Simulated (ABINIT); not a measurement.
# KF (Carobbiite): G0W0 in ABINIT against the wavefunction cutoff in GW

Aim: move the wavefunction cutoff in GW of a G0W0 run on KF (Carobbiite) over a wide range.

Program: ABINIT 10.8.3. Level of theory: LDA and many-body steps on it, plane waves. Results are calculated unless marked as measured.

## (1) The starting structure

The structure is cubic, space group Fm-3m (No. 225). Conventional cell: a = 5.344 Å, b = 5.344 Å, c = 5.344 Å, α = 90.00°, β = 90.00°, γ = 90.00°. Nearest to K lie 6 F at 2.67 Å. Nearest to F lie 6 K at 2.67 Å. Farther neighbours and most contacts between anions are not listed.

The cell and positions come from the Crystallography Open Database and are kept as given unless a step says otherwise.

## (2) Screening, 4×4×4 mesh, 29 bands, screening to 106.1 eV

This step: ABINIT 10.8.3; RPA screening on LDA, plane waves, norm-conserving pseudopotentials.

The RPA dielectric matrix is built and inverted for each q.

File run.abi:

```
acell 3*1.0 Angstrom
rprim 
  -0.000000000000 2.671850000000 2.671850000000
  2.671850000000 -0.000000000000 2.671850000000
  2.671850000000 2.671850000000 0.000000000000
ntypat 2
znucl 19 9
natom 2
typat 1 2
xred 
  0.000000000000 0.000000000000 0.000000000000
  0.500000000000 0.500000000000 0.500000000000
pp_dirpath "pseudos"
pseudos "K.upf, F.upf"
ecut 36
ngkpt 4 4 4
nshiftk 1
shiftk 0 0 0
kptopt 1
chksymbreak 0
istwfk *1
occopt 1
irdwfk 1
optdriver 3
nband 29
ecuteps 3.9
inclvkb 2
awtr 1
symchi 1
ecutwfn 10.8
indata_prefix "in"
outdata_prefix "out"
tmpdata_prefix "tmp"
```

On the command line:

```sh
OMP_NUM_THREADS=1 mpirun -n 4 abinit run.abi > log
```

Output:

```text
.Version 10.8.3 of ABINIT. v10.8.2 released Aug 2026.

 Symmetries : space group Fm -3 m (#225); Bravais cF (face-center cubic)
[... echo of the input left out ...]
== DATASET  1 ==================================================================
-   mpi_nproc: 4, omp_nthreads: 1 (-1 if OMP is not activated)

--- !DatasetInfo
iteration_state: {dtset: 1, }
dimensions: {natom: 2, nkpt: 8, mband: 29, nsppol: 1, nspinor: 1, nspden: 1, mpw: 444, }
cutoff_energies: {ecut:  10.8, pawecutdg:  -1.0, }
electrons: {nelect:   1.60000000E+01, charge:   0.00000000E+00, occopt:   1.00000000E+00, tsmear:   1.00000000E-02, }

 SCREENING: Calculation of the susceptibility and dielectric matrices

 Based on a program developped by R.W. Godby, V. Olevano, G. Onida, and L. Reining.
 Incorporated in ABINIT by V. Olevano, G.-M. Rignanese, and M. Torrent.
.Using double precision arithmetic ; gwpc =  8

[... cell and pseudopotentials left out ...]
--------------------------------------------------------------------------------

 ==== K-mesh for the wavefunctions ====
 Number of points in the irreducible wedge :     8
[... list of points left out ...]
 Together with 48 symmetry operations and time-reversal symmetry
 yields    64 points in the full Brillouin Zone.

 ==== Q-mesh for the screening function ====
 Number of points in the irreducible wedge :     8
[... list of points left out ...]
 Together with 48 symmetry operations and time-reversal symmetry
 yields    64 points in the full Brillouin Zone.

 setmesh: FFT mesh size selected  =    18x   18x   18
          total number of points  =         5832

 vcoul_init : cutoff-mode = AUXILIARY_FUNCTION
 q-points for optical limit:   1
     1)      0.000010    0.000020    0.000030

- screening: taking advantage of time-reversal symmetry
- Maximum band index for partially occupied states nbvw = 8
- Remaining bands to be divided among processors   nbcw = 21
- Number of bands treated by each node ~5

 Number of electrons calculated from density =   15.8404; Expected =   16.0000
 average of density, n =  0.061532
 r_s =    1.5713
 omega_plasma =   23.9280 [eV]

 calculating chi0 at frequencies [eV] :
  1    0.000000E+00    0.000000E+00
  2    0.000000E+00    2.392803E+01

--------------------------------------------------------------------------------
  q-point number  1        q = ( 0.000000, 0.000000, 0.000000) [r.l.u.]
--------------------------------------------------------------------------------
[... chi0 elements left out ...]
 For q-point:  0.000010 0.000020 0.000030
  dielectric constant =   2.0134
  dielectric constant without local fields =   2.2304

  Average fulfillment of the sum rule on Im[epsilon] for q-point    1 :     30.68  [%]
[... wings left out ...]
  q-point number  2        q = ( 0.250000, 0.000000, 0.000000) [r.l.u.]
--------------------------------------------------------------------------------
[... chi0 elements left out ...]
  Average fulfillment of the sum rule on Im[epsilon] for q-point    2 :     50.25  [%]

 [... 6 further q-points ...]
```

Wall time 3.2 s (4 MPI ranks of Arm Neoverse V1, shared host); peak memory 0.27 GiB; 13 s of CPU time.

This step gave:

- ε∞ with local fields, on this mesh, along the program's q direction: 2.013
- the same without local fields: 2.230
- plasma frequency: 23.93 eV
- plane waves in the screening matrix: 113

Local fields lower ε∞ by 10 %. On a Γ-centred mesh this coarse the value itself is usually too large, while a short band sum pulls it down.

## (3) 10.8 Ha

This step: G0W0 on LDA, plane waves, norm-conserving pseudopotentials.

Changes to run.abi since step 2:

```diff
@@ -23,8 +23,15 @@
 irdwfk 1
-optdriver 3
+optdriver 4
 nband 29
+gwcalctyp 0
+ecutsigx 10.8
+symsigma 1
+nkptgw 1
+kptgw 
+  0.0000000000 0.0000000000 0.0000000000
+bdgw 
+  6 12
 ecuteps 3.9
-inclvkb 2
-awtr 1
-symchi 1
+irdscr 1
+ppmodel 1
 ecutwfn 10.8
```

Output:

```text
.Version 10.8.3 of ABINIT. v10.8.2 released Aug 2026.

 Symmetries : space group Fm -3 m (#225); Bravais cF (face-center cubic)
[... echo of the input left out ...]
== DATASET  1 ==================================================================
-   mpi_nproc: 4, omp_nthreads: 1 (-1 if OMP is not activated)

--- !DatasetInfo
iteration_state: {dtset: 1, }
dimensions: {natom: 2, nkpt: 8, mband: 29, nsppol: 1, nspinor: 1, nspden: 1, mpw: 444, }
cutoff_energies: {ecut:  10.8, pawecutdg:  -1.0, }
electrons: {nelect:   1.60000000E+01, charge:   0.00000000E+00, occopt:   1.00000000E+00, tsmear:   1.00000000E-02, }

 SIGMA: Calculation of the GW corrections

 Based on a program developped by R.W. Godby, V. Olevano, G. Onida, and L. Reining.
 Incorporated in ABINIT by V. Olevano, G.-M. Rignanese, and M. Torrent.
.Using double precision arithmetic ; gwpc =  8

[... cell and pseudopotentials left out ...]
--------------------------------------------------------------------------------

 ==== K-mesh for the wavefunctions ====
 Number of points in the irreducible wedge :     8
[... list of points left out ...]
 Together with 48 symmetry operations and time-reversal symmetry
 yields    64 points in the full Brillouin Zone.

 ==== Q-mesh for screening function ====
 Number of points in the irreducible wedge :     8
[... list of points left out ...]
 Together with 48 symmetry operations and time-reversal symmetry
 yields    64 points in the full Brillouin Zone.

 vcoul_init : cutoff-mode = AUXILIARY_FUNCTION
 q-points for optical limit:   1
     1)      0.000010    0.000020    0.000030
 setmesh: FFT mesh size selected  =    24x   24x   24
          total number of points  =        13824

 Number of electrons calculated from density =   15.8404; Expected =   16.0000
 average of density, n =  0.061532
 r_s =    1.5713
 omega_plasma =   23.9280 [eV]

 === KS Band Gaps ===
  >>>> For spin  1
   Minimum direct gap =   5.8215 [eV], located at k-point      :   0.0000  0.0000  0.0000
   Fundamental gap    =   5.8215 [eV], Top of valence bands at :   0.0000  0.0000  0.0000
                                       Bottom of conduction at :   0.0000  0.0000  0.0000
 SIGMA fundamental parameters:
 PLASMON POLE MODEL  1
 number of plane-waves for SigmaX                  411
 number of plane-waves for SigmaC and W            113
 number of plane-waves for wavefunctions           411
 number of bands                                    29
 number of independent spin polarizations            1
 number of spinorial components                      1
 number of k-points in IBZ                           8
 number of q-points in IBZ                           8
 number of symmetry operations                      48
 number of k-points in BZ                           64
 number of q-points in BZ                           64
 number of frequencies for dSigma/dE                 9
 frequency step for dSigma/dE [eV]                0.25
 number of omega for Sigma on real axis              0
 max omega for Sigma on real axis  [eV]           0.00
 zcut for avoiding poles [eV]                     0.10

 EPSILON^-1 parameters (SCR file):
 dimension of the eps^-1 matrix on file            113
 dimension of the eps^-1 matrix used               113
 number of plane-waves for wavefunctions           411
 number of bands                                    29
 number of q-points in IBZ                           8
 number of frequencies                               2
 number of real frequencies                          1
 number of imag frequencies                          1

 matrix elements of self-energy operator (all in [eV])

 Perturbative Calculation

--- !SelfEnergy_ee
iteration_state: {dtset: 1, }
kpoint     : [   0.000,    0.000,    0.000, ]
spin       : 1
KS_gap     :    5.821
QP_gap     :    9.499
Delta_QP_KS:    3.677
data: !SigmaeeData |
     Band     E0 <VxcDFT>   SigX SigC(E0)      Z dSigC/dE  Sig(E)    E-E0       E
        6  -0.305 -19.976 -26.424   4.442   0.825  -0.212 -21.631  -1.655  -1.961
        7  -0.305 -19.976 -26.424   4.442   0.825  -0.212 -21.631  -1.655  -1.961
        8  -0.305 -19.976 -26.424   4.442   0.825  -0.212 -21.631  -1.655  -1.961
        9   5.516  -8.673  -3.911  -2.510   0.898  -0.114  -6.651   2.022   7.538
       10  10.239 -10.865  -4.717  -2.383   0.894  -0.118  -7.498   3.367  13.606
       11  10.239 -10.865  -4.717  -2.383   0.894  -0.118  -7.498   3.367  13.606
       12  10.239 -10.865  -4.717  -2.383   0.894  -0.118  -7.498   3.367  13.606

== END DATASET(S) ==============================================================
================================================================================

 -outvars: echo values of variables after computation  --------
           etotal      0.0000000000E+00
            nband          29
             nkpt           8
          spgroup         225
 [... the other variables as echoed above ...]

 Calculation completed.
```

Run time: 2.3 s. Hardware: 4 MPI ranks; peak memory 0.08 GiB.

Numbers from this step:

```yaml
g0w0_gap_on_the_points_computed: 9.499 eV
starting_gap_on_the_mesh: 5.821 eV
k_of_the_valence_top: 0, 0, 0
k_of_the_conduction_bottom: 0, 0, 0
z_at_the_valence_top: 0.825
z_at_the_conduction_bottom: 0.898
least_direct_g0w0_gap_on_the_computed_points: 9.499 eV
```

## (4) Screening, 4×4×4 mesh, 29 bands, screening to 106.1 eV

This step: RPA screening on LDA, plane waves, norm-conserving pseudopotentials.

Changes to run.abi since step 3:

```diff
@@ -23,16 +23,9 @@
 irdwfk 1
-optdriver 4
+optdriver 3
 nband 29
-gwcalctyp 0
-ecutsigx 10.8
-symsigma 1
-nkptgw 1
-kptgw 
-  0.0000000000 0.0000000000 0.0000000000
-bdgw 
-  6 12
 ecuteps 3.9
-irdscr 1
-ppmodel 1
-ecutwfn 10.8
+inclvkb 2
+awtr 1
+symchi 1
+ecutwfn 18
 indata_prefix "in"
```

Output:

```text
.Version 10.8.3 of ABINIT. v10.8.2 released Aug 2026.

 Symmetries : space group Fm -3 m (#225); Bravais cF (face-center cubic)
[... echo of the input left out ...]
== DATASET  1 ==================================================================
-   mpi_nproc: 4, omp_nthreads: 1 (-1 if OMP is not activated)

--- !DatasetInfo
iteration_state: {dtset: 1, }
dimensions: {natom: 2, nkpt: 8, mband: 29, nsppol: 1, nspinor: 1, nspden: 1, mpw: 960, }
cutoff_energies: {ecut:  18.0, pawecutdg:  -1.0, }
electrons: {nelect:   1.60000000E+01, charge:   0.00000000E+00, occopt:   1.00000000E+00, tsmear:   1.00000000E-02, }

 SCREENING: Calculation of the susceptibility and dielectric matrices

 Based on a program developped by R.W. Godby, V. Olevano, G. Onida, and L. Reining.
 Incorporated in ABINIT by V. Olevano, G.-M. Rignanese, and M. Torrent.
.Using double precision arithmetic ; gwpc =  8

[... cell and pseudopotentials left out ...]
--------------------------------------------------------------------------------

 ==== K-mesh for the wavefunctions ====
 Number of points in the irreducible wedge :     8
[... list of points left out ...]
 Together with 48 symmetry operations and time-reversal symmetry
 yields    64 points in the full Brillouin Zone.

 ==== Q-mesh for the screening function ====
 Number of points in the irreducible wedge :     8
[... list of points left out ...]
 Together with 48 symmetry operations and time-reversal symmetry
 yields    64 points in the full Brillouin Zone.

 setmesh: FFT mesh size selected  =    20x   20x   20
          total number of points  =         8000

 vcoul_init : cutoff-mode = AUXILIARY_FUNCTION
 q-points for optical limit:   1
     1)      0.000010    0.000020    0.000030

- screening: taking advantage of time-reversal symmetry
- Maximum band index for partially occupied states nbvw = 8
- Remaining bands to be divided among processors   nbcw = 21
- Number of bands treated by each node ~5

 Number of electrons calculated from density =   15.9806; Expected =   16.0000
 average of density, n =  0.062077
 r_s =    1.5667
 omega_plasma =   24.0337 [eV]

 calculating chi0 at frequencies [eV] :
  1    0.000000E+00    0.000000E+00
  2    0.000000E+00    2.403374E+01

--------------------------------------------------------------------------------
  q-point number  1        q = ( 0.000000, 0.000000, 0.000000) [r.l.u.]
--------------------------------------------------------------------------------
[... chi0 elements left out ...]
 For q-point:  0.000010 0.000020 0.000030
  dielectric constant =   1.9516
  dielectric constant without local fields =   2.1506

  Average fulfillment of the sum rule on Im[epsilon] for q-point    1 :     30.94  [%]
[... wings left out ...]
  q-point number  2        q = ( 0.250000, 0.000000, 0.000000) [r.l.u.]
--------------------------------------------------------------------------------
[... chi0 elements left out ...]
  Average fulfillment of the sum rule on Im[epsilon] for q-point    2 :     50.11  [%]

 [... 6 further q-points ...]
```

It took 3.1 s on 4 MPI ranks; peak memory 0.31 GiB; 12 s of CPU time.

This step gave:

| Quantity | Value |
| --- | --- |
| ε∞ with local fields, on this mesh, along the program's q direction | 1.952 |
| the same without local fields | 2.151 |
| plasma frequency | 24.03 eV |
| plane waves in the screening matrix | 113 |

## (5) 18 Ha

The self-energy is evaluated for the states that the input lists, and the levels follow from it, in one-shot runs by the linearised quasiparticle equation.

This step: G0W0 on LDA, plane waves, norm-conserving pseudopotentials.

Changes to run.abi since step 4:

```diff
@@ -23,8 +23,15 @@
 irdwfk 1
-optdriver 3
+optdriver 4
 nband 29
+gwcalctyp 0
+ecutsigx 18
+symsigma 1
+nkptgw 1
+kptgw 
+  0.0000000000 0.0000000000 0.0000000000
+bdgw 
+  6 12
 ecuteps 3.9
-inclvkb 2
-awtr 1
-symchi 1
+irdscr 1
+ppmodel 1
 ecutwfn 18
```

Output:

```text
.Version 10.8.3 of ABINIT. v10.8.2 released Aug 2026.

 Symmetries : space group Fm -3 m (#225); Bravais cF (face-center cubic)
[... echo of the input left out ...]
== DATASET  1 ==================================================================
-   mpi_nproc: 4, omp_nthreads: 1 (-1 if OMP is not activated)

--- !DatasetInfo
iteration_state: {dtset: 1, }
dimensions: {natom: 2, nkpt: 8, mband: 29, nsppol: 1, nspinor: 1, nspden: 1, mpw: 960, }
cutoff_energies: {ecut:  18.0, pawecutdg:  -1.0, }
electrons: {nelect:   1.60000000E+01, charge:   0.00000000E+00, occopt:   1.00000000E+00, tsmear:   1.00000000E-02, }

 SIGMA: Calculation of the GW corrections

 Based on a program developped by R.W. Godby, V. Olevano, G. Onida, and L. Reining.
 Incorporated in ABINIT by V. Olevano, G.-M. Rignanese, and M. Torrent.
.Using double precision arithmetic ; gwpc =  8

[... cell and pseudopotentials left out ...]
--------------------------------------------------------------------------------

 ==== K-mesh for the wavefunctions ====
 Number of points in the irreducible wedge :     8
[... list of points left out ...]
 Together with 48 symmetry operations and time-reversal symmetry
 yields    64 points in the full Brillouin Zone.

 ==== Q-mesh for screening function ====
 Number of points in the irreducible wedge :     8
[... list of points left out ...]
 Together with 48 symmetry operations and time-reversal symmetry
 yields    64 points in the full Brillouin Zone.

 vcoul_init : cutoff-mode = AUXILIARY_FUNCTION
 q-points for optical limit:   1
     1)      0.000010    0.000020    0.000030
 setmesh: FFT mesh size selected  =    27x   27x   27
          total number of points  =        19683

 Number of electrons calculated from density =   15.9806; Expected =   16.0000
[...]
number of q-points in BZ                           64
 number of frequencies for dSigma/dE                 9
 frequency step for dSigma/dE [eV]                0.25
 number of omega for Sigma on real axis              0
 max omega for Sigma on real axis  [eV]           0.00
 zcut for avoiding poles [eV]                     0.10

 EPSILON^-1 parameters (SCR file):
 dimension of the eps^-1 matrix on file            113
 dimension of the eps^-1 matrix used               113
 number of plane-waves for wavefunctions           941
 number of bands                                    29
 number of q-points in IBZ                           8
 number of frequencies                               2
 number of real frequencies                          1
 number of imag frequencies                          1

 matrix elements of self-energy operator (all in [eV])

 Perturbative Calculation

--- !SelfEnergy_ee
iteration_state: {dtset: 1, }
kpoint     : [   0.000,    0.000,    0.000, ]
spin       : 1
KS_gap     :    5.821
QP_gap     :    9.801
Delta_QP_KS:    3.980
data: !SigmaeeData |
     Band     E0 <VxcDFT>   SigX SigC(E0)      Z dSigC/dE  Sig(E)    E-E0       E
        6  -0.305 -21.423 -28.929   5.031   0.809  -0.236 -23.427  -2.003  -2.309
        7  -0.305 -21.423 -28.929   5.031   0.809  -0.236 -23.427  -2.003  -2.309
        8  -0.305 -21.423 -28.929   5.031   0.809  -0.236 -23.427  -2.003  -2.309
        9   5.516  -8.788  -4.100  -2.487   0.898  -0.114  -6.812   1.976   7.492
       10  10.239 -11.042  -4.833  -2.417   0.893  -0.120  -7.657   3.385  13.624
       11  10.239 -11.042  -4.833  -2.417   0.893  -0.120  -7.657   3.385  13.624
       12  10.239 -11.042  -4.833  -2.417   0.893  -0.120  -7.657   3.385  13.624

== END DATASET(S) ==============================================================
================================================================================

 -outvars: echo values of variables after computation  --------
           etotal      0.0000000000E+00
            nband          29
             nkpt           8
          spgroup         225
 [... the other variables as echoed above ...]

 Calculation completed.
```

The job ended after 2.4 s (4 MPI ranks; peak memory 0.09 GiB; 9.2 s of CPU time).

Numbers from this step:

- G0W0 gap on the points computed: 9.801 eV
- starting gap on the mesh: 5.821 eV
- k of the valence top: 0, 0, 0
- k of the conduction bottom: 0, 0, 0
- Z at the valence top: 0.809
- Z at the conduction bottom: 0.898
- least direct G0W0 gap on the computed points: 9.801 eV

The gap on the mesh goes from 5.82 eV to 9.80 eV, a correction of +3.98 eV.

## (6) Screening, 4×4×4 mesh, 29 bands, screening to 106.1 eV

This step: RPA screening on LDA, plane waves, norm-conserving pseudopotentials.

Changes to run.abi since step 5:

```diff
@@ -23,16 +23,9 @@
 irdwfk 1
-optdriver 4
+optdriver 3
 nband 29
-gwcalctyp 0
-ecutsigx 18
-symsigma 1
-nkptgw 1
-kptgw 
-  0.0000000000 0.0000000000 0.0000000000
-bdgw 
-  6 12
 ecuteps 3.9
-irdscr 1
-ppmodel 1
-ecutwfn 18
+inclvkb 2
+awtr 1
+symchi 1
+ecutwfn 27
 indata_prefix "in"
```

Output:

```text
.Version 10.8.3 of ABINIT. v10.8.2 released Aug 2026.

 Symmetries : space group Fm -3 m (#225); Bravais cF (face-center cubic)
[... echo of the input left out ...]
== DATASET  1 ==================================================================
-   mpi_nproc: 4, omp_nthreads: 1 (-1 if OMP is not activated)

--- !DatasetInfo
iteration_state: {dtset: 1, }
dimensions: {natom: 2, nkpt: 8, mband: 29, nsppol: 1, nspinor: 1, nspden: 1, mpw: 1759, }
cutoff_energies: {ecut:  27.0, pawecutdg:  -1.0, }
[...]
--------------------------------------------------------------------------------
[... chi0 elements left out ...]
 For q-point:  0.000010 0.000020 0.000030
  dielectric constant =   1.9354
  dielectric constant without local fields =   2.1305

  Average fulfillment of the sum rule on Im[epsilon] for q-point    1 :     30.98  [%]
[... wings left out ...]
  q-point number  2        q = ( 0.250000, 0.000000, 0.000000) [r.l.u.]
--------------------------------------------------------------------------------
[... chi0 elements left out ...]
  Average fulfillment of the sum rule on Im[epsilon] for q-point    2 :     50.12  [%]

 [... 6 further q-points ...]
```

Run time: 4.4 s. Hardware: 4 MPI ranks; peak memory 0.38 GiB.

This step gave:

| Quantity | Value |
| --- | --- |
| ε∞ with local fields, on this mesh, along the program's q direction | 1.935 |
| the same without local fields | 2.131 |
| plasma frequency | 24.05 eV |
| plane waves in the screening matrix | 113 |

(Continued in part 2 of 2.)

[Paths, hosts, dates, memory and timing lines, banners, echoed tables and standing remarks are left out of the program output.]

[Logs are printed without paths, hosts, clocks, repeated set-up lines and the standing remarks that a program may print on its own settings, such as how far it seeks lower states.]

[Runs of the session that timed out or met a known fault of the program may be left out.]

[Hosts, paths, dates, database ids (printed as entryN), source tags and the programs' standing remarks are cut or masked in the printed files.]

[G0W0 gaps are taken among the corrected bands and points alone; a level outside them can change the order at an edge.]

[Where the unnamed code stands beside ABINIT at settings called matched, ABINIT's density can come from a denser mesh and the files from another edition; pairs whose starting gaps differed by over 0.03 eV were left out, so agreement reads better than it is.]
